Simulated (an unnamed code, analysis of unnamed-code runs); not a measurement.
# The vacancy V_Br (site 2) in Li6MgBr8 (Fm-3m) at charge +1, part 2 of 2

Wanted: the geometry of V_Br (site 2) at charge +1 in Li6MgBr8 (Fm-3m), and the states that it brings. We take a cell of 60 host atoms with 1 Br taken out.

unnamed code; plane-wave PAW DFT, PBEsol; relaxation and single points of a defect supercell at fixed charge in a uniform background.

So far: The starting structure; Relaxation, PBEsol.

## 3. Levels and charges at this geometry

Level of this step: plane-wave PAW DFT, PBEsol; single point of a charged defect supercell on the structure relaxed with PBEsol (unnamed code).

This run also reports how far each state near the gap is spread.

Input file qp1.point/input.yaml:

```yaml
crystal:
  checkpoint: "../qp1.relax_smeared.run"
  host: checkpoint
total_charge: 1
basis:
  ecutwfc: 280
  xc_grid: 2
hamiltonian:
  xc: pbesol
kpoints:
  mp_grid: { grid: [1, 1, 1] }
scf:
  occupations: { method: fermi_dirac, width: 0.01 }
  max_iter: 80
output:
  forces: true
  eigenvalues: true
  charged_corrections:
    epsilon: 3.52
    static_epsilon: 11.03
    defect_position: [0.25, 0.25, 0.75]
  eigenstates: { localisation: true }
  populations: true
  band_densities: [{ bands: [v1, v1] }, { bands: [c1, c1] }]
  write_density: true
  write_potential: true
  volumetric_format: npy
checkpoint:
  read: "../qp1.relax_smeared.run"
  write: "../qp1.point.run"
  compress: false
  write_wavefunctions: false
  write_every: 100000
```

Launch:

```console
> dft run input.yaml --threads 4 --pin off --max-ram 7536MiB --backend cpu --events-out ev --progress --plain --runs-dir out
```

Numbers of over 12 decimals in the logs are rounded to 6 here.

What it wrote:

```text
[...]
crystal.checkpoint: the structure is that of <dir>, a `relax` run, at its step 4: its result, under pbesol at a charge of 1 e; 59 atoms read, 0 with a starting moment; crystal.structure_sha256 for this input is
[...]
Crystal: 59 atoms, lattice volume = 1276.281 Å³
Basis set: ecut = 280 eV, 13613 PW (Γ), exchange–correlation on 120×120×120 points (8 copies of the dense FFT grid, shifted against one another)
Bands: 223, of which v1, the nominal top of the filled ones, is band 164 counted from 1 (163 counted from 0)
Symmetry: 1 space group operations
[...]
k-points: 1
[...]
Stability of the state it starts from, as read at its close in the unpolarized treatment: not read negative (Ritz values of 1 − χ₀K, real part plus size of imaginary part, from 1.0 to 1.4, by its mixing steps under no symmetry)
[...]
SCF iter   1: F=—  HF=-97443.265479 eV  |F-HF|=—  |Δ(HF+E_count)|=         —  Δρ=8.48e-7  dr2=1.27e-8  ethr=1.23e-11  ⟨swp⟩=5.0  Hψ=534  notcnv=0
[...]
SCF iter   2: F=-97443.265479 eV  HF=-97443.265479 eV  |F-HF|=1.40e-9  |Δ(HF+E_count)|=  6.69e-10  Δρ=4.58e-7  dr2=4.05e-9  ethr=3.87e-12  ⟨swp⟩=7.0  Hψ=1100  notcnv=0
SCF 1 converged in 2 iterations: F = -97443.265479 eV  dr2 = 4.05e-9
[...]
SCF converged after 2 iterations
Free energy (F): -97443.265479 eV
[...]
Internal energy: -97443.265479 eV  (E = F + TS)
E sigma→0 (E₀):  -97443.265479 eV
Fermi energy:    4.395845 eV
[...]
--- Forces (eV/Å), atoms counted from 1 ---
  atom   1  Li     0.00005133    -0.00006160     0.00074636
  atom   2  Li    -0.00015264    -0.00019808     0.00017470
  [... 4 atoms left out ...]
  atom   7  Li     0.00000630    -0.00021179    -0.00038871
  [... 1 atom left out ...]
  atom   9  Li     0.00061242    -0.00098429    -0.00085638
  [... 3 atoms left out ...]
  atom  13  Li     0.00041258    -0.00025738     0.00035450
  [... 3 atoms left out ...]
  atom  17  Li    -0.00072313     0.00048906    -0.00040614
  [... 3 atoms left out ...]
  atom  21  Li     0.00011763     0.00099807     0.00079728
  [... 14 atoms left out ...]
  atom  36  Br     0.00072196     0.00048527    -0.00100295
  [... 4 atoms left out ...]
  atom  41  Br     0.00002676     0.00015397    -0.00045353
  [... 3 atoms left out ...]
  atom  45  Br     0.00049070    -0.00110890     0.00022032
  [... 7 atoms left out ...]
  atom  53  Br     0.00083461    -0.00100398     0.00014105
  [... 6 atoms left out ...]
  max |Σ_I F_I| component: 6.12e-4 eV/Å
--- Charged-cell corrections in eV (Makov–Payne, q = +1.000 e, ε = 3.520 of the electrons, 11.030 with the ions) ---
[...]
E_corr1          = +0.535018  (monopole, q²α_M/2εL)
  F Makov-Payne    = n/a  (the rows are of the electrons' constant alone; dft place-levels tells what screens the charge)
[...]
--- Band table (eV) ---
[...]
--- Löwdin populations: 59 sites ---
  site symbol       q [e]
     0     Li      2.3997
     1     Li      2.3883
  [... 4 atoms left out ...]
     6     Li      2.3883
  [... 1 atom left out ...]
     8     Li      2.3883
  [... 3 atoms left out ...]
    12     Li      2.3883
  [... 3 atoms left out ...]
    16     Li      2.3884
  [... 3 atoms left out ...]
    20     Li      2.3883
  [... 14 atoms left out ...]
    35     Br      7.5502
  [... 4 atoms left out ...]
    40     Br      7.5502
  [... 3 atoms left out ...]
    44     Br      7.5502
  [... 7 atoms left out ...]
    52     Br      7.5502
  [... 6 atoms left out ...]
  spilling = 0.006739 (of n_electrons = 328.000000)
--- Band densities, each state counted as filled ---
  window                                       electrons  max residual (eV)  cut levels
  bands: [v1, v1]                               2.000000            6.7e-10           1
  bands: [c1, c1]                               2.000000             3.5e-5           0
```

Run time: 2.3 s. Hardware: 4 threads of Intel Xeon Platinum 8488C (Sapphire Rapids), shared host; peak memory 0.84 GiB.

From eigenstates.tsv, first k-point; energies on the run's zero. The participation number counts the atoms that a state is spread over, of 59; bands count from 0.

```
spin  band  energy (eV)  occupation  participation  largest share on  share
both   158        1.967        2.00           21.9              Br57   0.09
both   159        1.967        2.00           17.7              Br50   0.08
both   160        1.967        2.00           22.7              Br39   0.08
both   161        2.183        2.00           35.6              Br35   0.04
both   162        2.183        2.00           35.7              Br59   0.04
both   163        2.183        2.00           35.7              Br47   0.04
both   164        6.597        0.00           28.3               Li2   0.07
both   165        7.181        0.00           33.6              Mg25   0.06
both   166        7.781        0.00           51.1              Br32   0.03
both   167        7.924        0.00           57.0              Li21   0.02
both   168        7.924        0.00           53.9               Li9   0.03
```

Under PBEsol at the zone centre alone, the highest filled state is spread over 36 of 59 atoms, and the lowest empty one, 4.41 eV above it, is spread over 28 of 59 atoms.

Löwdin populations of the atoms near the centre, and their excess over far atoms of the same element, which can also hold differences between inequivalent host sites (the log counts sites from 0):

```
atom  distance from the centre (Å)  electrons  excess
 Li2                          2.93      2.388  -0.012
 Li9                          2.94      2.388  -0.012
Li17                          2.94      2.388  -0.012
Li21                          2.95      2.388  -0.012
 Li7                          2.95      2.388  -0.012
Li13                          2.96      2.388  -0.012
Br41                          3.74      7.550   0.004
Br53                          3.74      7.550   0.004
```

Smooth density of the highest filled band in the ac plane at fractional y = 0.250, through the centre, with atoms of Li and Br within 0.45 Å of it.

Ten even steps from '_' (-2.38 × 1e-3 Å⁻³) to '@' (9.88 × 1e-3 Å⁻³), each cell a mean:
```
::++**==::::::....::::--++**--==@@##--::::::::::::::::++%%%%
##++==--::::......::::::--++**%%%%++--::::::::::::::::--**@@
==--::::::::........::::::--======::::..::::--::::::::::--==
::::::::::............::::::::::::::::::--==++++==::::::::::
::::::....................::::::::::::--**%%@@@@##==::::::::
..............................::..::::==%%%%..==@@**--::::::
::............................::::::::==##@@++##@@++--::::::
::::::::................::::::::::::::::==##%%%%**--::::::::
--::::::::..........::::::::::--::::::::::--====--::::::::--
++==--::::::......::::::::--++**++--::::::::::::::::::::==**
##++++--::::::....::::::==++**%%@@**--::::::::::::::::==%%@@
__++##==::::::....::::--++##::..%%##--::::::::..::::::++%%++
++@@%%==::::::..::::::--**@@%%==++==--::::::::::::::::--++++
####++--::::::::::::::::==**##**==--::::::::::::::::::::--++
----::::..::::::::::::::::------::::....::::::::::::..::::--
::::::::::--==++++==::::::::::::::::::::::--====--::::..::::
::::::::--**%%%%@@##==::::::::::::::::--==******++--::::::::
..::::::==%%%%..==@@**--::::::..::::::--****__--##==--::::::
..::::::==##@@++##@@++--::::::..::::::--++**--++**==::::::..
::::::::--==##%%%%**--::::::::::::::::::==++****==--::::::::
::::::::::::--====--::::::::::::::::..::::------::::::..::::
====--::::::::::::::::::::======--::::..::::::::::::..::::--
%%@@**--::::::..::::::::++%%@@**++--::::::::::::::::::--==++
::%%%%==::::::..::::::--**@@++..**++--::::::::..::::::==**==
```
Columns run along a (10.8 Å), rows up along c (10.8 Å). Atoms in or near the plane, at fractional coordinates: Li at (0.00, 0.25), Li at (0.52, 0.75), Li at (0.98, 0.75), Li at (0.50, 0.25), Li at (0.25, 0.02), Li at (0.75, 0.50), Li at (0.25, 0.48), Li at (0.75, 0.00), Br at (0.25, 0.25), Br at (0.75, 0.75), Br at (0.75, 0.25), Br at (0.01, 0.99), Br at (0.50, 0.51), Br at (0.01, 0.51) and more.

Smooth density of the lowest empty band in the ac plane at fractional y = 0.250, through the centre, with atoms of Li and Br within 0.45 Å of it.

Ten steps, logarithmic in the rise over the least value, from '_' (0.00 × 1e-2 Å⁻³) to '@' (2.39 × 1e-2 Å⁻³), each cell a mean:
```
**##**..++**########**----####++++::..--::..==--::--::__==++
##**::++##%%%%@@@@%%##**--==**##**::__......__......____==**
::--++##%%@@@@@@@@@@%%%%**==::::::______..........______..::
==**##%%@@@@@@@@@@@@@@@@%%##++--__________________________..
++##%%@@@@@@@@@@@@@@@@@@@@%%##==::..____________..______..::
++%%@@@@@@@@@@@@@@@@@@@@@@@@##++##==....::..__..::....::****
++%%@@@@@@@@@@@@@@@@@@@@@@%%##==++--........__........::==++
++##%%@@@@@@@@@@@@@@@@@@%%%%**--__________________________..
--++##%%@@@@@@@@@@@@@@%%##**==..____________________________
==::==**%%%%@@@@@@@@%%##++----++==..____............____::==
####==--**##%%%%%%%%##++::**####**--__::::........::..__==##
==##**::--++********++::==##**==--..::----::++==::----..::==
--****--__..--##++....__++**==----==++++++--==--==++++==----
..----..____::++==______::--::::==++**++++++====++++****++--
--..________..::..__________::==++****++++========++++**++++
==::..______......______..::--==++++++==--..::..::==++++++++
::......____..::..______....::--==++==--::++**++==..==++++==
++::__..________________..__==++--====..==**++++**::--======
==::....____......______..__--==--++==::==**++**++..--++==--
--::....____..::::______..::::--++++++--..==++==::::==++++==
==::..________....________..--==++**++++==::::::--==++**++++
::__________..::::__________..--++****++++++====++++****++==
::++++::____--**++______--++==::==++++++++======++++++++==--
--****--..----**++--::__++##++--::--======--++==--====--::--
```
Columns run along a (10.8 Å), rows up along c (10.8 Å). Atoms in or near the plane, at fractional coordinates: Li at (0.00, 0.25), Li at (0.52, 0.75), Li at (0.98, 0.75), Li at (0.50, 0.25), Li at (0.25, 0.02), Li at (0.75, 0.50), Li at (0.25, 0.48), Li at (0.75, 0.00), Br at (0.25, 0.25), Br at (0.75, 0.75), Br at (0.75, 0.25), Br at (0.01, 0.99), Br at (0.50, 0.51), Br at (0.01, 0.51) and more.

Electrostatic potential energy in the ac plane at fractional y = 0.250, through the centre, with atoms of Li and Br within 0.45 Å of it. With pseudopotentials it is smooth inside the atoms' cores, unlike the true potential.

Ten even steps from '0' (-71 eV) to '9' (7 eV), each cell a mean:
```
016999877999830027999766899950
458999999999974469999988999985
999999999999999999999999999999
999999999999999999999989999999
899999999999998778998523699987
589999999999997557996100389864
689999999999997568997200489975
899999999999999889999755899998
999999999999999999999999999999
889999999999998899999999999998
137999989999952148999878999973
005999766899820017999655899940
016999645799840038999756899961
679999877999986689999988999997
999999999999999999999999999999
999999988999999999999989999999
789998523699998789998523699997
569996100389985468996100389975
579997200489986579997200489986
899999755899998899999755899998
999999999999999999999999999999
999999989999999999999999999999
358999766899973369999877999984
005999645799820017999645799940
```
Columns run along a (10.8 Å; values clipped at the 3rd and 97th percentile), rows up along c (10.8 Å). Atoms in or near the plane, at fractional coordinates: Li at (0.00, 0.25), Li at (0.52, 0.75), Li at (0.98, 0.75), Li at (0.50, 0.25), Li at (0.25, 0.02), Li at (0.75, 0.50), Li at (0.25, 0.48), Li at (0.75, 0.00), Br at (0.25, 0.25), Br at (0.75, 0.75), Br at (0.75, 0.25), Br at (0.01, 0.99), Br at (0.50, 0.51), Br at (0.01, 0.51) and more.

From the caveats of place-levels on the PBEsol run of this state at the zone centre alone, each cut to its opening words:

- charge +1: its only k-point is the zone centre, where a defect's energies can be off by tenths of an eV or more

## 4. What came out

```yaml
charge: +1
total_moment: none, the run has no spin polarisation
energy_gained_in_the_first_finished_relaxation_of_this_state_as_set_up: 1.14 eV, from the randomly displaced start
largest_displacement_from_the_ideal_sites: 0.24 Å
atoms_nearest_to_the_centre: Li 2.93, Li 2.94, Li 2.94, Li 2.95, Li 2.95, Li 2.96 Å
correction_by_place_levels_image_charge_and_alignment_pbesol: -0.06 eV
highest_filled_state_at_the_first_k_point: spread over 36 of 59 atoms
lowest_empty_state_at_the_first_k_point: 4.41 eV above it, spread over 28 of 59 atoms
```

At charge +1 the cell relaxes by 1.14 eV from its start (a figure that depends in part on that start) in its first finished relaxation; after the last one (PBEsol) atoms stand up to 0.24 Å from the ideal sites; at the first k-point the highest filled state is spread over 36 of 59 atoms and the lowest empty one lies 4.41 eV above it. place-levels (PBEsol) holds charge +1 at 0 μB, and puts (+1/0) at 3.73 eV above the valence top, with a gap of 4.71 eV. The energy fell by 1.139 eV from the randomly displaced start; against the sites as typed, Li17 ends farthest off, by 0.24 Å, once the mean shift is taken out. Against a neutral run at the same places, place-levels reads the difference in charge as narrow (1.79 Å where it is widest against the cell, wide from 1.88 Å); the carrier so read can be that of either run. Keep in mind: sampling at the zone centre alone can move energies of charged and open-shell states by tenths of an eV or more in cells of this size; PBEsol makes the gap too small and tends to spread out bound carriers.

[Logs are printed without paths, hosts, clocks, repeated set-up lines and the standing remarks that a program may print on its own settings, such as how far it seeks lower states.]

[Hosts, paths, dates, database ids (printed as entryN), source tags and the programs' standing remarks are cut or masked in the printed files.]

[A defect's name tells the site on which it was built; relaxed atoms can leave that site.]

[For some hosts the program warned that the k-mesh of the response run may be too coarse for force constants and the static dielectric constant; such warnings are not shown here.]
